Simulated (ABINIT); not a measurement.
**AlP (F-43m): G0W0 with ABINIT, start to end**

Aim: the G0W0 gap of AlP (F-43m) on PBE, step by step.

Calculated with ABINIT 10.8.3; PBE and many-body steps on it, plane waves.

This is a report of a sequence of runs, with most program output left out.

## Step 1: The structure

It takes space group F-43m (No. 216, cubic). The conventional cell has a = 5.473 Å, b = 5.473 Å, c = 5.473 Å, α = 90.00°, β = 90.00°, γ = 90.00°. Nearest to Al lie 4 P at 2.37 Å. Nearest to P lie 4 Al at 2.37 Å. Farther neighbours are not listed.

The cell and positions are those that the Materials Project relaxed with its own functionals (PBE, PBE+U or r2SCAN), kept fixed.

## Step 2: Ground state

This step: ABINIT 10.8.3; DFT, PBE, plane waves, norm-conserving pseudopotentials.

The ground-state density comes first.

File run.abi:

```
acell 3*1.0 Angstrom
rprim 
  -0.000000000000 2.736483713000 2.736483713000
  2.736483713000 -0.000000000000 2.736483713000
  2.736483713000 2.736483713000 -0.000000000000
ntypat 2
znucl 13 15
natom 2
typat 1 2
xred 
  0.000000000000 0.000000000000 0.000000000000
  0.750000000000 0.750000000000 0.750000000000
pp_dirpath "pseudos"
pseudos "Al.upf, P.upf"
ecut 18
ngkpt 6 6 6
nshiftk 1
shiftk 0 0 0
kptopt 1
chksymbreak 0
nband 9
occopt 1
tolvrs 1e-10
nstep 60
prtwf 0
optforces 0
optstress 0
indata_prefix "in"
outdata_prefix "out"
tmpdata_prefix "tmp"
```

Launch:

```sh
$ OMP_NUM_THREADS=1 mpirun -n 8 abinit run.abi > log
```

The job ended after 3.8 s (8 MPI ranks of Arm Neoverse N1, shared host; peak memory 0.46 GiB).

This step gave:

```
total energy               : -252.7480 eV
gap                        : 1.588 eV
k of the valence top       : 0, 0, 0
k of the conduction bottom : 0.5, 0.5, 0
least direct gap           : 3.223 eV
```

The gap is indirect, with the least direct gap 1.64 eV higher.

## Step 3: Bands along the symmetry lines

The cheap functional maps the bands first; the places of the edges decide which points the dearer methods must see.

File run.abi:

```
acell 3*1.0 Angstrom
rprim 
  -0.000000000000 2.736483713000 2.736483713000
  2.736483713000 -0.000000000000 2.736483713000
  2.736483713000 2.736483713000 -0.000000000000
ntypat 2
znucl 13 15
natom 2
typat 1 2
xred 
  0.000000000000 0.000000000000 0.000000000000
  0.750000000000 0.750000000000 0.750000000000
pp_dirpath "pseudos"
pseudos "Al.upf, P.upf"
ecut 18
iscf -2
irdden 1
kptopt 0
nkpt 50
kpt 
  0.00000000 0.00000000 0.00000000
  -0.06250000 -0.06250000 0.00000000
  -0.12500000 -0.12500000 0.00000000
  -0.18750000 -0.18750000 0.00000000
  -0.25000000 -0.25000000 0.00000000
  -0.31250000 -0.31250000 0.00000000
  -0.37500000 -0.37500000 0.00000000
  -0.43750000 -0.43750000 0.00000000
  -0.50000000 -0.50000000 0.00000000
  -0.48437500 -0.48437500 0.03125000
  -0.46875000 -0.46875000 0.06250000
  -0.45312500 -0.45312500 0.09375000
  -0.43750000 -0.43750000 0.12500000
  -0.42187500 -0.42187500 0.15625000
  -0.40625000 -0.40625000 0.18750000
  -0.39062500 -0.39062500 0.21875000
  -0.37500000 -0.37500000 0.25000000
  -0.37500000 0.00000000 0.37500000
  -0.32812500 0.00000000 0.32812500
  -0.28125000 0.00000000 0.28125000
  -0.23437500 0.00000000 0.23437500
  -0.18750000 0.00000000 0.18750000
  -0.14062500 0.00000000 0.14062500
  -0.09375000 0.00000000 0.09375000
  -0.04687500 0.00000000 0.04687500
  0.00000000 0.00000000 0.00000000
  0.00000000 0.00000000 0.06250000
  0.00000000 0.00000000 0.12500000
  0.00000000 0.00000000 0.18750000
  0.00000000 0.00000000 0.25000000
  0.00000000 0.00000000 0.31250000
  0.00000000 0.00000000 0.37500000
  0.00000000 0.00000000 0.43750000
  0.00000000 0.00000000 0.50000000
  -0.06250000 -0.03125000 0.46875000
  -0.12500000 -0.06250000 0.43750000
  -0.18750000 -0.09375000 0.40625000
  -0.25000000 -0.12500000 0.37500000
  -0.31250000 -0.15625000 0.34375000
  -0.37500000 -0.18750000 0.31250000
  -0.43750000 -0.21875000 0.28125000
  -0.50000000 -0.25000000 0.25000000
  -0.50000000 -0.28125000 0.21875000
  -0.50000000 -0.31250000 0.18750000
  -0.50000000 -0.34375000 0.15625000
  -0.50000000 -0.37500000 0.12500000
  -0.50000000 -0.40625000 0.09375000
  -0.50000000 -0.43750000 0.06250000
  -0.50000000 -0.46875000 0.03125000
  -0.50000000 -0.50000000 0.00000000
istwfk *1
nband 14
nbdbuf 5
tolwfr 1e-07
nstep 50
prtwf 0
prtvol 0
indata_prefix "in"
outdata_prefix "out"
tmpdata_prefix "tmp"
```

Run time: 4.8 s. Hardware: 8 MPI ranks; peak memory 0.43 GiB; 38 s of CPU time.

This step gave:

| Property | Result |
| --- | --- |
| gap | 1.588 eV |
| k of the valence top | 0, 0, 0 |
| k of the conduction bottom | -0.5, -0.5, 0 |
| least direct gap | 3.223 eV |

The gap is 1.588 eV, as in the run before at this level.

Electronic bands along the path, in eV, zero at the top of the highest filled band; v1 is the highest filled band, c1 the lowest empty one:

```tsv
point	v4	v3	v2	v1	c1	c2	c3	c4
Γ	-11.47	0.00	0.00	0.00	3.22	4.55	4.55	4.55
halfway	-10.59	-2.89	-1.28	-1.28	2.86	4.07	7.05	7.05
X	-9.15	-5.28	-2.09	-2.09	1.59	2.47	10.99	10.99
halfway	-9.14	-5.20	-2.66	-2.00	1.96	3.20	9.91	10.24
U	-9.18	-5.00	-3.39	-1.72	2.44	5.10	8.42	8.69
jump to K	-9.18	-5.00	-3.39	-1.72	2.44	5.10	8.42	8.69
halfway	-10.51	-3.42	-1.93	-0.42	4.26	5.24	5.48	6.16
Γ	-11.47	0.00	0.00	0.00	3.22	4.55	4.55	4.55
halfway	-10.82	-3.16	-0.44	-0.44	3.29	5.13	5.13	6.88
L	-9.81	-5.50	-0.76	-0.76	2.78	4.81	4.81	8.25
halfway	-9.50	-5.14	-2.58	-1.47	3.94	4.52	6.86	7.67
W	-9.10	-4.90	-3.15	-2.79	4.32	5.90	6.14	6.35
halfway	-9.13	-5.12	-2.63	-2.49	2.66	3.58	8.61	8.98
X	-9.15	-5.28	-2.09	-2.09	1.59	2.47	10.99	10.99
```

## Step 4: Empty states on the mesh, 4×4×4 mesh, 315 bands

The sums over transitions need many empty states on a uniform mesh; this step solves for them.

File run.abi:

```
acell 3*1.0 Angstrom
rprim 
  -0.000000000000 2.736483713000 2.736483713000
  2.736483713000 -0.000000000000 2.736483713000
  2.736483713000 2.736483713000 -0.000000000000
ntypat 2
znucl 13 15
natom 2
typat 1 2
xred 
  0.000000000000 0.000000000000 0.000000000000
  0.750000000000 0.750000000000 0.750000000000
pp_dirpath "pseudos"
pseudos "Al.upf, P.upf"
ecut 18
ngkpt 4 4 4
nshiftk 1
shiftk 0 0 0
kptopt 1
chksymbreak 0
irdden 1
istwfk *1
nband 315
prtvol 0
optdriver 6
gwr_task "HDIAGO"
paral_kgb 0
occopt 1
indata_prefix "in"
outdata_prefix "out"
tmpdata_prefix "tmp"
```

Wall time 5.2 s (8 MPI ranks); peak memory 0.53 GiB; 41 s of CPU time.

Numbers from this step:

| Item | Value |
| --- | --- |
| gap | 1.587 eV |
| k of the valence top | 0, 0, 0 |
| k of the conduction bottom | 0.5, 0.5, 0 |
| least direct gap | 3.223 eV |
| k points computed | 8 |
| lowest point of the top converged band, above the valence top | 203.1023 eV |

On this mesh the gap is 1.587 eV.

## Step 5: Screening, 4×4×4 mesh, 307 bands, screening to 359.2 eV

The RPA dielectric matrix is built and inverted for each q.

This step: RPA screening on PBE, plane waves, norm-conserving pseudopotentials.

Edit run.abi of step 4 so:

```diff
@@ -20,10 +20,11 @@
 chksymbreak 0
-irdden 1
 istwfk *1
-nband 315
-prtvol 0
-optdriver 6
-gwr_task "HDIAGO"
-paral_kgb 0
 occopt 1
+irdwfk 1
+optdriver 3
+nband 307
+ecuteps 13.2
+inclvkb 2
+awtr 1
+symchi 1
 indata_prefix "in"
```

The job ended after 77 s (8 MPI ranks; peak memory 1.4 GiB; 10 min of CPU time).

This step gave:

* ε∞ with local fields, on this mesh, along the program's q direction: 10.73
* the same without local fields: 12.22
* plasma frequency: 16.41 eV
* plane waves in the screening matrix: 609

Local fields lower ε∞ by 12 %. On a Γ-centred mesh this coarse the value itself is usually too large, while a short band sum pulls it down.

## Step 6: Self-energy, 4×4×4 mesh, 307 bands, screening to 359.2 eV

The self-energy is evaluated for the states that the input lists, and the levels follow from it, in one-shot runs by the linearised quasiparticle equation.

This step: G0W0 on PBE, plane waves, norm-conserving pseudopotentials.

Edit run.abi of step 5 so:

```diff
@@ -23,8 +23,19 @@
 irdwfk 1
-optdriver 3
+optdriver 4
 nband 307
+gwcalctyp 0
+ecutsigx 18
+symsigma 1
+nkptgw 3
+kptgw 
+  0.0000000000 0.0000000000 0.0000000000
+  0.5000000000 0.5000000000 0.0000000000
+  0.5000000000 0.0000000000 0.0000000000
+bdgw 
+  2 8
+  3 6
+  3 7
 ecuteps 13.2
-inclvkb 2
-awtr 1
-symchi 1
+irdscr 1
+ppmodel 1
 indata_prefix "in"
```

The job ended after 3.4 min (8 MPI ranks; peak memory 2.7 GiB).

This step gave:

```yaml
g0w0_gap_on_the_points_computed: 2.409 eV
starting_gap_on_the_mesh: 1.587 eV
k_of_the_valence_top: 0, 0, 0
k_of_the_conduction_bottom: 0.5, 0.5, 0
z_at_the_valence_top: 0.765
z_at_the_conduction_bottom: 0.794
least_direct_g0w0_gap_on_the_computed_points: 4.130 eV
```

The gap on the mesh goes from 1.59 eV to 2.41 eV, a correction of +0.82 eV.

Limits: finite bands, cutoff and mesh; coarse k mesh. v1 is the top filled band, c1 the lowest empty one. The levels before and after the correction (eV, zero at the valence-band top of each column):

```tsv
	conduction bottom	valence top
Kohn-Sham	1.59	0.00
G0W0	2.41	0.00
```

```tsv
	level	energy (eV)
Kohn-Sham	Γ v3-v1	0.000
Kohn-Sham	Γ c1	3.223
Kohn-Sham	Γ c2-c4	4.548
Kohn-Sham	(0.5 0.5 0) v2-v1	-2.091
Kohn-Sham	(0.5 0.5 0) c1	1.587
Kohn-Sham	(0.5 0.5 0) c2	2.472
G0W0	Γ v3-v1	0.000
G0W0	Γ c1	4.130
G0W0	Γ c2-c4	5.533
G0W0	(0.5 0.5 0) v2-v1	-2.174
G0W0	(0.5 0.5 0) c1	2.409
G0W0	(0.5 0.5 0) c2	3.413
```

## Step 7: Where the time went

Times are wall times on 8 MPI ranks of Arm Neoverse N1, shared host, good to a factor of about two.

```tsv
step	time	share	memory (GiB)
ground state	3.8 s	1 %	0.46
bands along the symmetry lines	4.8 s	2 %	0.43
empty states on the mesh	5.2 s	2 %	0.53
screening	77 s	26 %	1.4
self-energy	3.4 min	69 %	2.7
```

## Step 8: Outcome

| Property | Result |
| --- | --- |
| PBE gap | 1.59 eV, indirect |
| G0W0 gap on the mesh | 2.41 eV |
| GW settings | 4×4×4 mesh, 307 bands, screening to 359.2 eV, Godby-Needs plasmon pole |
| known limits | not at the basis limit; coarse k mesh |

In words: G0W0 moves the gap on the mesh from 1.59 eV to 2.41 eV (+0.82 eV), with Z of 0.77 and 0.79 at the edges. Local fields lower the RPA ε∞ on this mesh from 12.22 to 10.73; a Γ-centred mesh this coarse tends to raise both, most where the direct gap is narrow, while a short band sum lowers them. Only 3 of the mesh's irreducible points were corrected, so a valley elsewhere could overtake. The dearest step here is «self-energy». Bands and cutoff are finite, so the gap is not at the basis limit. The miss can reach some tenths of an eV and take either sign; the mesh is an error of its own. In the G0W0 run levels were corrected at 3 k points alone, so a gap called «on the mesh» is the least over those, and an edge elsewhere would be missed. The 4×4×4 mesh is coarse for this cell, which bears on the long-range parts of exchange and screening.

[Paths, hosts, dates, memory and timing lines, banners, echoed tables and standing remarks are left out of the program output.]

[Logs are printed without paths, hosts, clocks, repeated set-up lines and the standing remarks that a program may print on its own settings, such as how far it seeks lower states.]

[Runs of the session that timed out or met a known fault of the program may be left out.]

[Hosts, paths, dates, database ids (printed as entryN), source tags and the programs' standing remarks are cut or masked in the printed files.]

[G0W0 gaps are taken among the corrected bands and points alone; a level outside them can change the order at an edge.]

[Where the unnamed code stands beside ABINIT at settings called matched, ABINIT's density can come from a denser mesh and the files from another edition; pairs whose starting gaps differed by over 0.03 eV were left out, so agreement reads better than it is.]
